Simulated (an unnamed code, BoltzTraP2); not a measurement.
# Band extrema and thermoelectric coefficients of SiC (Moissanite 6H)

Wanted: the gap, valleys, effective masses and constant-relaxation-time transport of SiC (Moissanite 6H).

Calculated with the unnamed code; DFT PBEsol, scalar-relativistic, plane waves, PAW.

**Measured values to reproduce.**

For SiC, 6H (bulk crystal, literature), “Charge spill-out and work function of few-layer graphene on SiC(0001)” (2018, arxiv:1806.04908) quotes earlier work: band gap (indirect gap, experimental literature value) 3.03 eV [Literature value cited in passing in the theory part; temperature and measurement method …].

The database entry behind the starting cell differs from later determinations by our own check (an axis about 0.5 % long against later determinations), so it need not match the best structure at ambient conditions.

### Step 1. The starting structure

The structure is hexagonal, space group P6_3mc (No. 186). The conventional cell has a = 3.095 Å, b = 3.095 Å, c = 15.170 Å, α = 90.00°, β = 90.00°, γ = 120.00°. Nearest to Si lie 4 C at 1.90 Å. C has 4 Si at 1.90 Å nearest. Nearest to C lie 4 Si at 1.90 Å. Nearest to C lie 4 Si at 1.90 Å. Farther neighbours are not listed.

### Step 2. A first look on a coarse mesh

A coarse mesh with broad smearing shows cheaply whether there is a gap and how far the cell is from rest. The later settings follow from it.

Input file input.yaml:

```yaml
crystal:
  lattice:
    - [3.095, 0.0, 0.0]
    - [-1.5475, 2.680349, 0.0]
    - [0.0, 0.0, 15.17]
  atoms:
    - { symbol: Si, position: [0.0, 0.0, 0.125] }
    - { symbol: Si, position: [0.0, 0.0, 0.625] }
    - { symbol: Si, position: [0.333333, 0.666667, 0.2917] }
    - { symbol: Si, position: [0.666667, 0.333333, 0.7917] }
    - { symbol: Si, position: [0.333333, 0.666667, 0.9583] }
    - { symbol: Si, position: [0.666667, 0.333333, 0.4583] }
    - { symbol: C, position: [0.0, 0.0, 0.0] }
    - { symbol: C, position: [0.0, 0.0, 0.5] }
    - { symbol: C, position: [0.333333, 0.666667, 0.1667] }
    - { symbol: C, position: [0.666667, 0.333333, 0.6667] }
    - { symbol: C, position: [0.333333, 0.666667, 0.8333] }
    - { symbol: C, position: [0.666667, 0.333333, 0.3333] }
kpoints:
  mp_grid: { grid: [6, 6, 2] }
hamiltonian:
  xc: pbesol
scf:
  occupations: { method: gaussian, width: 0.05 }
output:
  forces: true
  stress: true
  eigenvalues: true
```

Command:

```bash
> dft run input.yaml --threads 4 --pin off --max-ram 16384MiB --backend cpu --events-out ev --progress --plain --runs-dir out
```

Numbers of over 12 decimals in the logs are rounded to 6 here.

What it wrote:

```text
Warning: the atoms were moved onto the symmetric positions of the space group found under crystal.symmetry.tolerance 1.0e-5 (fractional; no operation is sought that the atoms, as they stand in a round, miss by more than twice it, and no atom is moved by as much as it), and the run uses the moved positions. Before a round's move an operation carried an atom to 3.10e-6 Å from where it should land, the largest such dist [...]
Engine: dft, aarch64-unknown-linux-gnu
Pseudopotentials: kind: paw
Pseudopotential: Si, paw, valence charge 4, recommended cutoff 420 eV (normal), Si.paw
Pseudopotential: C, paw, valence charge 4, recommended cutoff 420 eV (normal), C.paw
Functional definition: PBEsol
  exchange = pbesol_x
  correlation = pbesol_c
Crystal: 12 atoms, lattice volume = 125.845 Å³
Basis set: ecut = 420 eV, 2451 PW (Γ), exchange–correlation on 48×48×216 points (8 copies of the dense FFT grid, shifted against one another)
Bands: 36, of which v1, the nominal top of the filled ones, is band 24 counted from 1 (23 counted from 0)
Symmetry: 12 space group operations
Space group: P63mc (ITA 186), of the structure as read, at distance tolerance 5.0e-5 Å
k-points: 14 of 72
Non-local potential: Si, projectors of the file, l = 0: 2, l = 1: 2, l = 2: 2
Non-local potential: C, projectors of the file, l = 0: 2, l = 1: 2, l = 2: 1
PAW form: soft (Blöchl's): semilocal exchange-correlation on the pseudo side does not see the compensation charge
PAW frozen core: Si, regenerated for the run's functional, and the local potential with it (the file was generated under x = pbe(κ = 0.804, μ = 0.219515), c = pbe(β = 0.066725))
PAW frozen core: C, regenerated for the run's functional, and the local potential with it (the file was generated under x = pbe(κ = 0.804, μ = 0.219515), c = pbe(β = 0.066725))
PAW one-centre angular grid: Si, 110 points (default); XC on 64 Gauss nodes
PAW one-centre angular grid: C, 110 points (default); XC on 64 Gauss nodes
Initial density: superposition of atomic densities (neutral atoms: chi_scale 0, normalization atom), corrected by the library's trained network
Initial wavefunctions: pseudopotential atomic-orbital guess
Functional: x = pbesol(κ = 0.804, μ = 0.123457), c = pbesol(β = 0.046)
SCF iter   1: F=—  HF=-5212.229097 eV  |F-HF|=—  |Δ(HF+E_count)|=         —  Δρ=8.36e-3  dr2=1.07e-1  ethr=1.77e-3  ⟨swp⟩=6.6  Hψ=2623  notcnv=0  defer=20
preconditioner: auto → none  [insulator: Δε(μ)=1.814 eV  Ē_g=11.744 eV  σ=0.050 eV  W_gap=1.00  n_scr=10 (ndim 8)  ℏωp=22.9 eV  f_vac=0.000  D(μ)=0.00/eV (n_scr^D=0)  ε∞_Penn≈4.8]
SCF iter   2: F=—  HF=-5212.198445 eV  |F-HF|=—  |Δ(HF+E_count)|=   3.07e-2  Δρ=1.48e-3  dr2=2.62e-3  ethr=2.23e-4  ⟨swp⟩=2.4  Hψ=955  notcnv=0  defer=89
SCF iter   3: F=—  HF=-5212.198081 eV  |F-HF|=—  |Δ(HF+E_count)|=   3.64e-4  Δρ=5.14e-4  dr2=2.33e-4  ethr=5.45e-6  ⟨swp⟩=2.4  Hψ=763  notcnv=0  defer=50
automatic band count: iteration 3 solves 33 bands in place of 36: the levels show a gap, and the empty bands left out lie too high to hold charge; the band table lists the bands solved (type scf.n_extra_bands for more)
SCF iter   4: F=—  HF=-5212.198106 eV  |F-HF|=—  |Δ(HF+E_count)|=   2.48e-5  Δρ=1.03e-4  dr2=3.56e-5  ethr=4.85e-7  ⟨swp⟩=2.4  Hψ=680  notcnv=0  defer=50
SCF iter   5: F=—  HF=-5212.197971 eV  |F-HF|=—  |Δ(HF+E_count)|=   1.35e-4  Δρ=3.74e-5  dr2=9.15e-7  ethr=7.41e-8  ⟨swp⟩=2.1  Hψ=648  notcnv=0  defer=50
SCF iter   6: F=-5212.197971 eV  HF=-5212.197971 eV  |F-HF|=4.70e-9  |Δ(HF+E_count)|=   6.13e-7  Δρ=6.29e-6  dr2=3.66e-8  ethr=2.08e-10  ⟨swp⟩=10.7  Hψ=2320  notcnv=0
SCF 1 converged in 6 iterations: F = -5212.197971 eV  dr2 = 3.66e-8
  greatest PAW one-centre occupation: 0.641 electrons in one spin orbital (limit 2), on the C atom at site 7 (counted from 0), in its partial waves of l = 0
SCF converged after 6 iterations
Free energy (F): -5212.197971 eV
Harris-Foulkes:  -5212.197971 eV  (|F-HF|=4.70e-9)
Internal energy: -5212.197971 eV  (E = F + TS)
E sigma→0 (E₀):  -5212.197971 eV
Fermi energy:    10.258063 eV
--- Per-component energies (eV) ---
  E_band       = 162.078113
  E_kinetic    = 807.305820
  E_local      = -629.420232  (includes V_loc(G=0)·N_el)
  E_nonlocal   = 310.717497
  E_hartree    = 190.934785
  E_xc         = -626.219474
  E_vxc        = -652.973699  (∫ρ·V_xc dr)
  E_paw        = -3565.655189  (= ΣΔE_a)
  E_vpaw       = -55.421100  (= ΣTr[D̂ρ^β])
  E_aug_tail   = 0.000073  (compensation charges beyond the density's cutoff)
  E_ewald      = -1700.177218
  E_core_change = 0.315967  (= ΣΔE_core)
  E_smearing   = -0.000000  (= −TS)
  E_closure    = -0.000000  (closes the sum)
  Σ components = -5212.197971   (vs F -5212.197971, Δ=0.00e0)
--- Forces (eV/Å), atoms counted from 1 ---
  atom   1  Si     0.00000000    -0.00000000     0.04874191
  atom   2  Si     0.00000000     0.00000000     0.04874191
  atom   3  Si     0.00000000    -0.00000000     0.02941626
  atom   4  Si     0.00000000    -0.00000000     0.02941626
  atom   5  Si     0.00000000     0.00000000     0.06036828
  atom   6  Si    -0.00000000     0.00000000     0.06036828
  atom   7  C      0.00000000     0.00000000    -0.14897527
  atom   8  C      0.00000000    -0.00000000    -0.14897527
  atom   9  C     -0.00000000     0.00000000     0.02838176
  atom  10  C     -0.00000000    -0.00000000     0.02838176
  atom  11  C      0.00000000     0.00000000    -0.01789257
  atom  12  C      0.00000000     0.00000000    -0.01789257
  max |Σ_I F_I| component: 8.07e-5 eV/Å
--- Stress (GPa, compression-positive) ---
       -3.353460       0.000000       0.000000
        0.000000      -3.353460       0.000000
        0.000000       0.000000      -2.733738
  P = ⅓ Tr σ = -3.1469 GPa (-31.469 kbar)
--- Band table (eV; the first three rows and the last of 14) ---
  k-point 0: bands = [... 20 lower, 9.0009, 9.2554, 9.3013, 9.3013, 14.2718, 14.4429, 14.8489, 15.3582, ... 5 higher]
  k-point 1: bands = [... 20 lower, 9.2048, 9.2048, 9.2048, 9.2048, 14.3387, 14.3387, 15.0812, 15.0812, ... 5 higher]
  k-point 2: bands = [... 20 lower, 8.5283, 8.5803, 8.9480, 9.0657, 13.8654, 14.2522, 14.3320, 15.0216, ... 5 higher]
  k-point 13: bands = [... 20 lower, 6.6526, 6.6526, 7.0359, 7.0359, 12.8412, 12.8412, 13.5197, 13.5197, ... 5 higher]
```

The job ended after 1.7 s (4 threads of Arm Neoverse V2, shared host; peak memory 0.39 GiB; 4.9 s of CPU time).

A gap read on the k-mesh alone can miss the band edges.

This step gave:

```
free energy                         : -5212.1980 eV
pressure                            : -3.147 GPa
energy per atom                     : -434.3498 eV
volume per atom                     : 10.49 Å³
VBM k                               : 0, 0, 0
CBM k                               : 0, -0.5, 0
gap on the ground-state mesh        : 1.914 eV
direct gap on the ground-state mesh : 3.013 eV
```

Force by atom:

| atom | x (eV/Å) | y (eV/Å) | z (eV/Å) | size |
| --- | --- | --- | --- | --- |
| Si1 | 0.000 | 0.000 | 0.049 | 0.049 |
| Si2 | 0.000 | 0.000 | 0.049 | 0.049 |
| Si3 | 0.000 | 0.000 | 0.029 | 0.029 |
| Si4 | 0.000 | 0.000 | 0.029 | 0.029 |
| Si5 | 0.000 | 0.000 | 0.060 | 0.060 |
| Si6 | 0.000 | 0.000 | 0.060 | 0.060 |
| C7 | 0.000 | 0.000 | -0.149 | 0.149 |
| C8 | 0.000 | 0.000 | -0.149 | 0.149 |
| C9 | 0.000 | 0.000 | 0.028 | 0.028 |
| C10 | 0.000 | 0.000 | 0.028 | 0.028 |
| C11 | 0.000 | 0.000 | -0.018 | 0.018 |
| C12 | 0.000 | 0.000 | -0.018 | 0.018 |

The cell starts stretched (-3.1 GPa), and the mesh shows a gap of 1.91 eV.

(Part 1 of 4 ends here.)

[Launcher and loader lines and one remark on files are left out of these logs.]

[Logs are printed without paths, hosts, clocks, repeated set-up lines and the standing remarks that a program may print on its own settings, such as how far it seeks lower states.]

[Hosts, paths, dates, database ids (printed as entryN), source tags and the programs' standing remarks are cut or masked in the printed files.]
